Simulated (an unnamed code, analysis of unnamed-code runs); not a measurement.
Entries from a set of simulations; values are calculated unless marked as measured.

### Core levels around Mo_Na in Na2MoO4 (Fd-3m)

The cell holds 56 atoms: 15 Na, 9 Mo and 32 O. Cell: a = 9.086 Å, b = 9.086 Å, c = 9.086 Å, α = 90.0°, β = 90.0°, γ = 90.0°. It derives from Na2MoO4 (space group Fd-3m). Nearest the centre at fractional (0.375, 0.625, 0.875): Mo14 at 0.00 Å, O54 at 2.10 Å, O34 at 2.10 Å, O50 at 2.10 Å, O25 at 2.10 Å, O44 at 2.10 Å, O30 at 2.10 Å, Na6 at 3.24 Å. The cell carries charge +2.

```yaml
method: plane-wave PAW DFT, PBEsol; single point of a charged defect supercell with a full core hole on one atom; PAW set soft_1 (and 1 further level or step)
program: the unnamed code and analysis of the unnamed code runs 0.2.0
settings_of_one_run: cutoff 420 eV, 1×1×1 k-mesh, smearing width 0.01 eV, host energy dense -1442.43 eV/atom, host miss at planned k 0.00271127 eV/atom, planned k 1x1x1 Gamma-centred, hole atom 45, distance 3.884 Å, PAW set soft 1, cell from the host's, relaxed in a run of its own
cost: 8 runs, 3 min in all on 4 threads of Arm Neoverse V1, shared host (the runs of this entry)
notes: The cell carries charge +2 in a uniform background. The run is spin-polarised, with a total moment of 2.00 μB a cell (absolute 3.48). One k-point samples the zone, so gaps and level spacings can miss the band edges. The program’s warnings: stability check not made. Keep in mind: sampling at the zone centre alone can move energies of charged and open-shell states by tenths of an eV or more in cells of this size; PBEsol makes the gap too small and tends to spread out bound carriers.
shift_of_mo_3d_on_mo14_0p0_a_from_the_centre: -2.19 eV
shift_of_o_1s_on_o54_2p1_a_from_the_centre: +0.47 eV
shift_of_mo_3d_on_mo22_3p7_a_from_the_centre: -0.16 eV
shift_of_o_1s_on_o46_3p9_a_from_the_centre: -0.05 eV
```

The largest shift is -2.19 eV, on Mo14: a lower binding energy, as for an atom that has gained charge or whose hole is screened by the defect's electrons. Total-energy differences hold the final-state screening. The far atom is only some ångströms off, so it stands for the bulk roughly; holes see their images.

[Logs are printed without paths, hosts, clocks, repeated set-up lines and the standing remarks that a program may print on its own settings, such as how far it seeks lower states.]

[Hosts, paths, dates, database ids (printed as entryN), source tags and the programs' standing remarks are cut or masked in the printed files.]
